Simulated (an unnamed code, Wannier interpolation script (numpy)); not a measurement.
**TiW: cost and accuracy of the Hall conductivities**

Cheaper and tighter settings are run for TiW. Which results move, and what do they cost?

Method: PBE, plane waves, spinors with spin–orbit coupling; Wannier interpolation on the unnamed code's states.

## 1. Set-up

The structure is orthorhombic, space group Cmmm (No. 65). Conventional cell: a = 3.187 Å, b = 4.509 Å, c = 4.468 Å, α = 90.00°, β = 90.00°, γ = 90.00°. Nearest to Ti lie 4 W at 2.74 Å and 4 Ti at 2.76 Å. W has 4 Ti at 2.74 Å and 4 W at 2.76 Å nearest. Farther neighbours are not listed.

The cell is taken from the Materials Project. The cell comes from a database of computed structures and need not be a phase that has been made.

## 2. Self-consistent run, the unnamed code

Without spin–orbit coupling the spin Hall conductivity of a non-magnetic crystal vanishes, so the run uses two-component states. It also sets the energy scale for the windows of the Wannier step. A path through the zone is solved too, as a test for the model.

File input.yaml:

```yaml
crystal:
  lattice:
    - [1.59372522, -2.2546343387, 0.0]
    - [1.59372522, 2.2546343387, 0.0]
    - [0.0, 0.0, 4.4681168022]
  atoms:
    - { symbol: Ti, position: [0.0, 0.0, 0.0] }
    - { symbol: W, position: [0.5, 0.5, 0.5] }
kpoints:
  mp_grid: { grid: [7, 7, 4] }
  band_path:
    path:
      - [0.0, 0.0, 0.0]
      - [-0.5, 0.5, 0.0]
      - [-0.3749150209, 0.6250849791, 0.0]
      - [0.3749150209, 0.3749150209, 0.0]
      - [0.0, 0.0, 0.0]
      - [0.0, 0.0, 0.5]
    npoints: 15
scf:
  occupations: { method: fermi_dirac, width: 0.05 }
  n_extra_bands: 28
  max_iter: 120
hamiltonian:
  xc: pbe
magnetization:
  noncollinear: true
  spin_orbit: true
output:
  write_bands: true
  eigenvalues: true
checkpoint:
  write: ck
```

Started as:

```console
$ dft run input.yaml --threads 4 --pin off --max-ram 9216MiB --backend cpu --events-out ev --progress --plain --runs-dir out
```

Numbers of over 12 decimals in the logs are rounded to 6 here.

Output:

```text
scf.n_extra_bands = 28 over 26 filled bands (N_el = 26.0): the run solves 54 bands
Engine: dft, x86_64-unknown-linux-gnu
Pseudopotentials: kind: paw_fr
Pseudopotential: Ti, paw_fr, valence charge 12, recommended cutoff 420 eV (normal), Ti.paw#standard-fr
Pseudopotential: W, paw_fr, valence charge 14, recommended cutoff 420 eV (normal), W.paw#standard-fr
Functional definition: PBE
[...]
k-point 0: bands = [... 22 lower, 18.2536, 18.2536, 18.4105, 18.4105, 18.6463, 18.6463, 19.4046, 19.4046, ... 24 higher]
  k-point 1: bands = [... 22 lower, 17.9763, 17.9763, 18.3534, 18.3534, 18.5594, 18.5594, 18.8633, 18.8633, ... 24 higher]
  k-point 2: bands = [... 22 lower, 17.0647, 17.0647, 18.0906, 18.0906, 18.3741, 18.3741, 20.2303, 20.2303, ... 24 higher]
  k-point 47: bands = [... 22 lower, 16.5818, 16.5818, 18.2073, 18.2073, 19.1384, 19.1384, 19.2992, 19.2992, ... 24 higher]
[key lines of the parts left out:]
SCF converged after 10 iterations
Magnetization: |M| = 0.0000 μB,  M = (+0.0000, +0.0000, +0.0000) μB
Free energy (F): -12909.257996 eV
Fermi energy:    17.896706 eV
```

Elapsed: 8.1 s, on 4 threads of Intel Xeon Platinum 8488C (Sapphire Rapids), shared host; peak memory 0.61 GiB; 29 s of CPU time.

Numbers from this step:

| Quantity | Value |
| --- | --- |
| Fermi energy | 17.90 eV |

The run, held to time reversal, converged; its Fermi energy lies at 17.90 eV on this program's zero.

## 3. The Wannier set

The dense sums are done on a tight-binding model made from this coarse mesh. The frozen window covers the Fermi energy, where the model has to be best; the outer window reaches high to give the trial orbitals states to project on.

Trial orbitals: Ti 4s, Ti 4p, Ti 3d, W 6s, W 6p and W 5d (36 spinor functions). The windows are counted from the Fermi energy of the run before: outer to 39.1 eV above it, frozen to 2.0 eV.

input.yaml, the sections that differ from step 2:

```yaml
kpoints:
  mp_grid: { grid: [7, 7, 4] }
checkpoint:
  read: ck
output:
  wannier:
    kmesh: [4, 4, 3]
    projections:
      - { species: Ti, l: s, shell: 4 }
      - { species: Ti, l: p, shell: 4 }
      - { species: Ti, l: d, shell: 3 }
      - { species: W, l: s, shell: 6 }
      - { species: W, l: p, shell: 6 }
      - { species: W, l: d, shell: 5 }
    seedname: w
    disentanglement: { window: [10.17, 56.99], frozen_window: [10.17, 19.9] }
# crystal, scf, hamiltonian, magnetization: as in step 2
```

Output:

```text
Ti: the file doesn't list 4p, so it is added from the neutral free atom; the dataset's partial waves leave at most 2.0e-3 of an orbital's norm unspanned inside its sphere
W: the file doesn't list 6p, so it is added from the neutral free atom; the dataset's partial waves leave at most 4.2e-4 of an orbital's norm unspanned inside its sphere
[...]
Crystal: 2 atoms, lattice volume = 32.110 Å³
[...]
k-point 0: bands = [... 22 lower, 18.2536, 18.2536, 18.4105, 18.4105, 18.6462, 18.6462, 19.4046, 19.4046, ... 24 higher]
  k-point 1: bands = [... 22 lower, 17.9763, 17.9763, 18.3534, 18.3534, 18.5594, 18.5594, 18.8633, 18.8633, ... 24 higher]
  k-point 2: bands = [... 22 lower, 17.0647, 17.0647, 18.0906, 18.0906, 18.3740, 18.3740, 20.2303, 20.2303, ... 24 higher]
  k-point 47: bands = [... 22 lower, 16.5818, 16.5818, 18.2073, 18.2073, 19.1383, 19.1383, 19.2992, 19.2992, ... 24 higher]
[key lines of the parts left out:]
SCF converged after 2 iterations
Magnetization: |M| = 0.0000 μB,  M = (+0.0000, +0.0000, +0.0000) μB
Free energy (F): -12909.257996 eV
Fermi energy:    17.896688 eV
```

Run time: 12 s. Hardware: 4 threads; peak memory 0.59 GiB; 35 s of CPU time.

The run wrote the overlaps, projections and energies for the next step.

## 4. Interpolation on dense meshes

The spin Berry curvature peaks sharply where spin–orbit coupling splits states near the Fermi energy, so the sum is repeated on finer meshes, and a temperature smooths the occupation step.

A script picks the subspace from the projections, lowers the spread by a short descent, and takes spin and orbital operators from the orthonormalised projections. Pairs of states closer than 0.02 eV are damped in the spin and orbital sums (the key broadening serves the optics alone). Meshes are rounded to multiples of the Wannier mesh, and the results are averaged over the point group, which imposes its zeros and equalities. The tops of the windows are set anew from the energies on the Wannier mesh. 

File berry.in:

```
seed = w
model = projections
fermi_energy = 17.89671
temperature = 300
threads = 4
electrons = 10
meshes = 16 16 12  36 36 27  56 56 42
reduce_mesh = true
outer_window = 10.17 56.47
frozen_window = 10.17 19.90
subspace_iterations = 15
spread_steps = 150
start = atomic
broadening = 0.05
bands_file = bands.tsv
path = 0 0 0  -0.5 0.5 0  -0.37491502 0.62508498 0  0.37491502 0.37491502 0  0 0 0  0 0 0.5
check_window = 1.5
```

Started as:

```console
$ python berry.py berry.in
```

Output:

```text
Wannier interpolation of Berry-phase quantities

 bands 84, functions 36, k-points 48 (4 4 3), neighbours 8
 states in the outer window: 60 to 66; frozen: 10 to 16
 subspace: Omega_I = 30.2996 A^2 after 15 iterations; least singular value of the projections 5.21e-02; spread descent 150 steps; share on the trial orbitals 0.9864
 total spread 36.8517 A^2
   n      centre (A)                     spread (A^2)
   1   -0.7754    0.0001    0.0000     1.0917
   2    0.7754    0.0000    0.0000     1.0917
   3    0.0000    0.5173   -0.5342     1.1266
   4    0.0000   -0.5198    0.5312     1.1264
   5    0.7754    0.0000   -0.0001     1.0916
   6   -0.7755    0.0000    0.0000     1.0916
[...]
sums are averaged over 16 operations of the point group (8 with time reversal)
 Fermi level of the model for 10 electrons at 300 K: 17.9750 eV (+78 meV from the typed one)

 bands on the path within 1.5 eV of the Fermi level: miss against the run's own, r.m.s. 42.3 meV, largest 123 meV (804 levels)
 model ready after 21 s

 anomalous Hall conductivity at the Fermi level (S/cm)
   mesh            T = 0: yz          zx          xy    |  T: yz          zx          xy       seconds   points summed
   16   16   12          0.0         0.0         0.0  |         0.0         0.0         0.0       3.4      3072
   36   36   27          0.0         0.0         0.0  |         0.0         0.0         0.0       8.5      6000
   56   56   42          0.0         0.0         0.0  |         0.0         0.0         0.0      29.1     21888
 mesh 16 16 12: spin Hall z:xy x:yz y:zx    -561.3      23.8    -299.6; orbital    4470.3    4936.2    3504.8; Nernst   0.000   0.000   0.000
 mesh 36 36 27: spin Hall z:xy x:yz y:zx    -593.5      20.4    -330.8; orbital    4439.3    4909.6    3573.3; Nernst   0.000   0.000   0.000
 mesh 56 56 42: spin Hall z:xy x:yz y:zx    -597.3      16.5    -332.4; orbital    4443.9    4916.6    3573.0; Nernst   0.000   0.000   0.000
 largest part removed by the averaging on the shifted mesh 16 16 12 (noise of model and mesh): ahc 3, shc 33, ohc 187

 at the Fermi level, T = 300 K: states below 10.001, density of states 2.782 /eV a cell
[...]
plasma energies xx yy zz (eV):    6.562    6.148    6.573
[...]
spin Hall conductivity ((hbar/e) S/cm); rows current, columns field
   x         0.0        0.0        0.0
             0.0        0.0       16.5
             0.0       -0.2        0.0
   y         0.0        0.0      361.0
             0.0        0.0        0.0
          -332.4        0.0        0.0
   z         0.0     -597.3        0.0
           627.2        0.0        0.0
             0.0        0.0        0.0
 orbital (atom-centred) Hall conductivity ((hbar/e) S/cm); rows current, columns field
   x         0.0        0.0        0.0
             0.0        0.0     4916.6
             0.0    -4111.8        0.0
   y         0.0        0.0    -2581.1
             0.0        0.0        0.0
          3573.0        0.0        0.0
   z         0.0     4443.9        0.0
         -4325.8        0.0        0.0
             0.0        0.0        0.0
[...]
done after 62 s
```

Run time: 63 s. Hardware: 4 threads; peak memory 0.34 GiB.

Counting electrons on the dense mesh moves the Fermi energy by +78 meV from the typed one; the mesh and smearing of the self-consistent run and the miss of the model all enter. All sums of the script use the moved value.

The model follows the run's bands within 1.5 eV of the Fermi energy to 42 meV r.m.s. and 123 meV at worst, inside the 50 and 400 meV that were set as limits.

On the meshes from coarse to fine the spin Hall component z:xy at 300 K reads -561, -594 and -597 (hbar/e) S/cm. The last step changes it by under 1 %, so at the Fermi energy the sum has settled for this model.

T = 300 K, mesh [56, 56, 42]. Table of spin Hall conductivity by shift of the Fermi energy, zero at the neutral filling; values in (hbar/e) S/cm:

```tsv
shift of the Fermi energy (eV)	z:xy	x:yz	y:zx
-1.50	-506	303	112
-1.40	-674	371	4.5
-1.30	-850	247	-154
-1.20	-706	185	-73.1
-1.10	-477	74.1	-36.7
-1.00	-486	-74.2	8.6
-0.90	-572	-219	58.7
-0.80	-293	-367	253
-0.65	-120	-745	544
-0.55	-349	-759	315
-0.45	-500	-372	-124
-0.35	-583	-120	-407
-0.25	-652	-31	-511
-0.15	-670	32	-521
-0.05	-643	36.5	-406
0.00	-597	16.5	-332
0.05	-540	-8.1	-278
0.15	-457	-63.1	-241
0.25	-402	-156	-291
0.35	-402	-286	-449
0.45	-445	-346	-557
0.55	-506	-455	-645
0.65	-575	-520	-779
0.80	-581	-584	-710
0.90	-531	-533	-621
1.00	-524	-523	-498
1.10	-508	-502	-464
1.20	-443	-486	-564
1.30	-349	-477	-594
1.40	-265	-478	-551
1.50	-172	-458	-490
```

## 5. Self-consistent run, the unnamed code

The chain is run anew with the self-consistent mesh, the Wannier mesh and the top of the frozen window raised together, so their effects aren't told apart.

input.yaml, the sections that differ from step 3:

```yaml
kpoints:
  mp_grid: { grid: [8, 8, 5] }
  band_path:
    path:
      - [0.0, 0.0, 0.0]
      - [-0.5, 0.5, 0.0]
      - [-0.3749150209, 0.6250849791, 0.0]
      - [0.3749150209, 0.3749150209, 0.0]
      - [0.0, 0.0, 0.0]
      - [0.0, 0.0, 0.5]
    npoints: 15
output:
  write_bands: true
  eigenvalues: true
checkpoint:
  write: ck
# crystal, scf, hamiltonian, magnetization: as in step 3
```

Started as:

```console
$ dft run input.yaml --threads 4 --pin off --max-ram 9216MiB --backend cpu --events-out ev --progress --plain --runs-dir out
```

Output:

```text
[...]
Crystal: 2 atoms, lattice volume = 32.110 Å³
Basis set: ecut = 420 eV, 633 PW (Γ)
Bands: 54, of which v1, the nominal top of the filled ones, is band 26 counted from 1 (25 counted from 0)
Symmetry: 8 space group operations + 8 with time reversal
[...]
k-points: 63 of 320
Projection manifold: j_resolved (fully-relativistic pseudo-atomic orbitals)
[...]
k-point 0: bands = [... 22 lower, 18.2498, 18.2498, 18.4059, 18.4059, 18.6428, 18.6428, 19.4012, 19.4012, ... 24 higher]
  k-point 1: bands = [... 22 lower, 18.2125, 18.2125, 18.4216, 18.4216, 18.6573, 18.6573, 18.6857, 18.6857, ... 24 higher]
  k-point 2: bands = [... 22 lower, 17.2197, 17.2197, 18.1416, 18.1416, 18.4116, 18.4116, 19.6740, 19.6740, ... 24 higher]
  k-point 62: bands = [... 22 lower, 16.9867, 16.9867, 17.7313, 17.7313, 19.3570, 19.3570, 19.7083, 19.7083, ... 24 higher]
[key lines of the parts left out:]
SCF converged after 10 iterations
Magnetization: |M| = 0.0000 μB,  M = (+0.0000, +0.0000, +0.0000) μB
Free energy (F): -12909.237846 eV
Fermi energy:    17.907195 eV
```

Elapsed: 9.2 s, on 4 threads; peak memory 0.66 GiB; 34 s of CPU time.

This step gave:

| Item | Value |
| --- | --- |
| Fermi energy | 17.91 eV |

The run, held to time reversal, converged; its Fermi energy lies at 17.91 eV on this program's zero.

Against the run before, the free energy moves by 10 meV an atom.

## 6. The Wannier set

The Wannier step is made anew for this run.

Trial orbitals: Ti 4s, Ti 4p, Ti 3d, W 6s, W 6p and W 5d (36 spinor functions). The windows are counted from the Fermi energy of the run before: outer to 39.1 eV above it, frozen to 3.0 eV.

input.yaml, the sections that differ from step 5:

```yaml
kpoints:
  mp_grid: { grid: [8, 8, 5] }
checkpoint:
  read: ck
output:
  wannier:
    kmesh: [5, 5, 3]
    projections:
      - { species: Ti, l: s, shell: 4 }
      - { species: Ti, l: p, shell: 4 }
      - { species: Ti, l: d, shell: 3 }
      - { species: W, l: s, shell: 6 }
      - { species: W, l: p, shell: 6 }
      - { species: W, l: d, shell: 5 }
    seedname: w
    disentanglement: { window: [10.18, 57.0], frozen_window: [10.18, 20.91] }
# crystal, scf, hamiltonian, magnetization: as in step 5
```

Output:

```text
[...]
Crystal: 2 atoms, lattice volume = 32.110 Å³
Basis set: ecut = 420 eV, 633 PW (Γ)
Bands: 54, of which v1, the nominal top of the filled ones, is band 26 counted from 1 (25 counted from 0)
Symmetry: 8 space group operations + 8 with time reversal
[...]
k-points: 63 of 320
Projection manifold: j_resolved (fully-relativistic pseudo-atomic orbitals)
[...]
k-point 0: bands = [... 22 lower, 18.2498, 18.2498, 18.4059, 18.4059, 18.6428, 18.6428, 19.4012, 19.4012, ... 24 higher]
  k-point 1: bands = [... 22 lower, 18.2125, 18.2125, 18.4216, 18.4216, 18.6573, 18.6573, 18.6857, 18.6857, ... 24 higher]
  k-point 2: bands = [... 22 lower, 17.2197, 17.2197, 18.1415, 18.1415, 18.4116, 18.4116, 19.6740, 19.6740, ... 24 higher]
  k-point 62: bands = [... 22 lower, 16.9867, 16.9867, 17.7313, 17.7313, 19.3570, 19.3570, 19.7083, 19.7083, ... 24 higher]
[key lines of the parts left out:]
SCF converged after 2 iterations
Magnetization: |M| = 0.0000 μB,  M = (+0.0000, +0.0000, +0.0000) μB
Free energy (F): -12909.237846 eV
Fermi energy:    17.907188 eV
```

Run time: 23 s. Hardware: 4 threads; peak memory 0.9 GiB.

The run wrote the overlaps, projections and energies for the next step.

## 7. Berry-phase sums

The script again builds its own model from the overlaps and sums it.

File berry.in:

```
seed = w
model = projections
fermi_energy = 17.90719
temperature = 300
threads = 4
electrons = 10
meshes = 20 20 12  40 40 24  60 60 36
reduce_mesh = true
outer_window = 10.18 56.53
frozen_window = 10.18 20.91
subspace_iterations = 15
spread_steps = 150
start = atomic
broadening = 0.2
bands_file = bands.tsv
path = 0 0 0  -0.5 0.5 0  -0.37491502 0.62508498 0  0.37491502 0.37491502 0  0 0 0  0 0 0.5
check_window = 1.5
```

Started as:

```console
$ python berry.py berry.in
```

Output:

```text
Wannier interpolation of Berry-phase quantities

 bands 86, functions 36, k-points 75 (5 5 3), neighbours 8
 states in the outer window: 60 to 68; frozen: 10 to 18
 subspace: Omega_I = 31.5278 A^2 after 15 iterations; least singular value of the projections 5.22e-02; spread descent 150 steps; share on the trial orbitals 0.9876
 total spread 38.8067 A^2
   n      centre (A)                     spread (A^2)
   1   -0.0033    0.5654   -0.4748     1.1626
   2   -0.7861   -0.0056    0.0073     1.1498
   3    0.0004    0.4756    0.5212     1.1706
   4    0.0003    0.3795   -0.6146     1.1929
   5   -0.7697    0.0016   -0.0025     1.1522
   6    0.7849   -0.0046    0.0074     1.1526
[...]
sums are averaged over 16 operations of the point group (8 with time reversal)
 Fermi level of the model for 10 electrons at 300 K: 17.9430 eV (+36 meV from the typed one)

 bands on the path within 1.5 eV of the Fermi level: miss against the run's own, r.m.s. 19.6 meV, largest 96 meV (802 levels)
 model ready after 34 s

 anomalous Hall conductivity at the Fermi level (S/cm)
   mesh            T = 0: yz          zx          xy    |  T: yz          zx          xy       seconds   points summed
   20   20   12          0.0         0.0         0.0  |         0.0         0.0         0.0       5.2      4800
   40   40   24          0.0         0.0         0.0  |         0.0         0.0         0.0       7.9      7875
   60   60   36          0.0         0.0         0.0  |         0.0         0.0         0.0      24.9     22575
 mesh 20 20 12: spin Hall z:xy x:yz y:zx    -566.3       7.3    -358.2; orbital    4590.3    5109.8    3620.9; Nernst   0.000   0.000   0.000
 mesh 40 40 24: spin Hall z:xy x:yz y:zx    -562.6      -4.2    -320.4; orbital    4552.1    5109.4    3619.2; Nernst   0.000   0.000   0.000
 mesh 60 60 36: spin Hall z:xy x:yz y:zx    -563.3      -4.2    -326.2; orbital    4560.5    5091.8    3621.6; Nernst   0.000   0.000   0.000
 largest part removed by the averaging on the shifted mesh 20 20 12 (noise of model and mesh): ahc 13, shc 28, ohc 136

 at the Fermi level, T = 300 K: states below 10.001, density of states 2.951 /eV a cell
[...]
plasma energies xx yy zz (eV):    6.649    6.129    6.560
[...]
spin Hall conductivity ((hbar/e) S/cm); rows current, columns field
   x         0.0        0.0        0.0
             0.0        0.0       -4.2
             0.0       73.2        0.0
   y         0.0        0.0      381.1
             0.0        0.0        0.0
          -326.2        0.0        0.0
   z         0.0     -563.3        0.0
           589.7        0.0        0.0
             0.0        0.0        0.0
 orbital (atom-centred) Hall conductivity ((hbar/e) S/cm); rows current, columns field
   x         0.0        0.0        0.0
             0.0        0.0     5091.8
             0.0    -3964.7        0.0
   y         0.0        0.0    -2642.8
             0.0        0.0        0.0
          3621.6        0.0        0.0
   z         0.0     4560.5        0.0
         -4629.2        0.0        0.0
             0.0        0.0        0.0
[...]
done after 73 s
```

Wall time 73 s (4 threads); peak memory 0.42 GiB; 3 min of CPU time.

Counting electrons on the dense mesh moves the Fermi energy by +36 meV from the typed one; the mesh and smearing of the self-consistent run and the miss of the model all enter. All sums of the script use the moved value.

The model follows the run's bands within 1.5 eV of the Fermi energy to 20 meV r.m.s. and 96 meV at worst, inside the 50 and 400 meV that were set as limits.

On the meshes from coarse to fine the spin Hall component z:xy at 300 K reads -566, -563 and -563 (hbar/e) S/cm. The last step changes it by under 1 %, so at the Fermi energy the sum has settled for this model.

(Part 1 of 2 ends here.)

[Logs and program files are shortened in this print: banners, set-up blocks, solver, clock and traceback lines can be left out without a mark of their own.]

[Logs are printed without paths, hosts, clocks, repeated set-up lines and the standing remarks that a program may print on its own settings, such as how far it seeks lower states.]

[Hosts, paths, dates, database ids (printed as entryN), source tags and the programs' standing remarks are cut or masked in the printed files.]

[Where a cell is said to come from a database of computed structures, the database is the Materials Project.]

[Lattice constants of own cells that a recipe calls measured were typed without a cited source.]
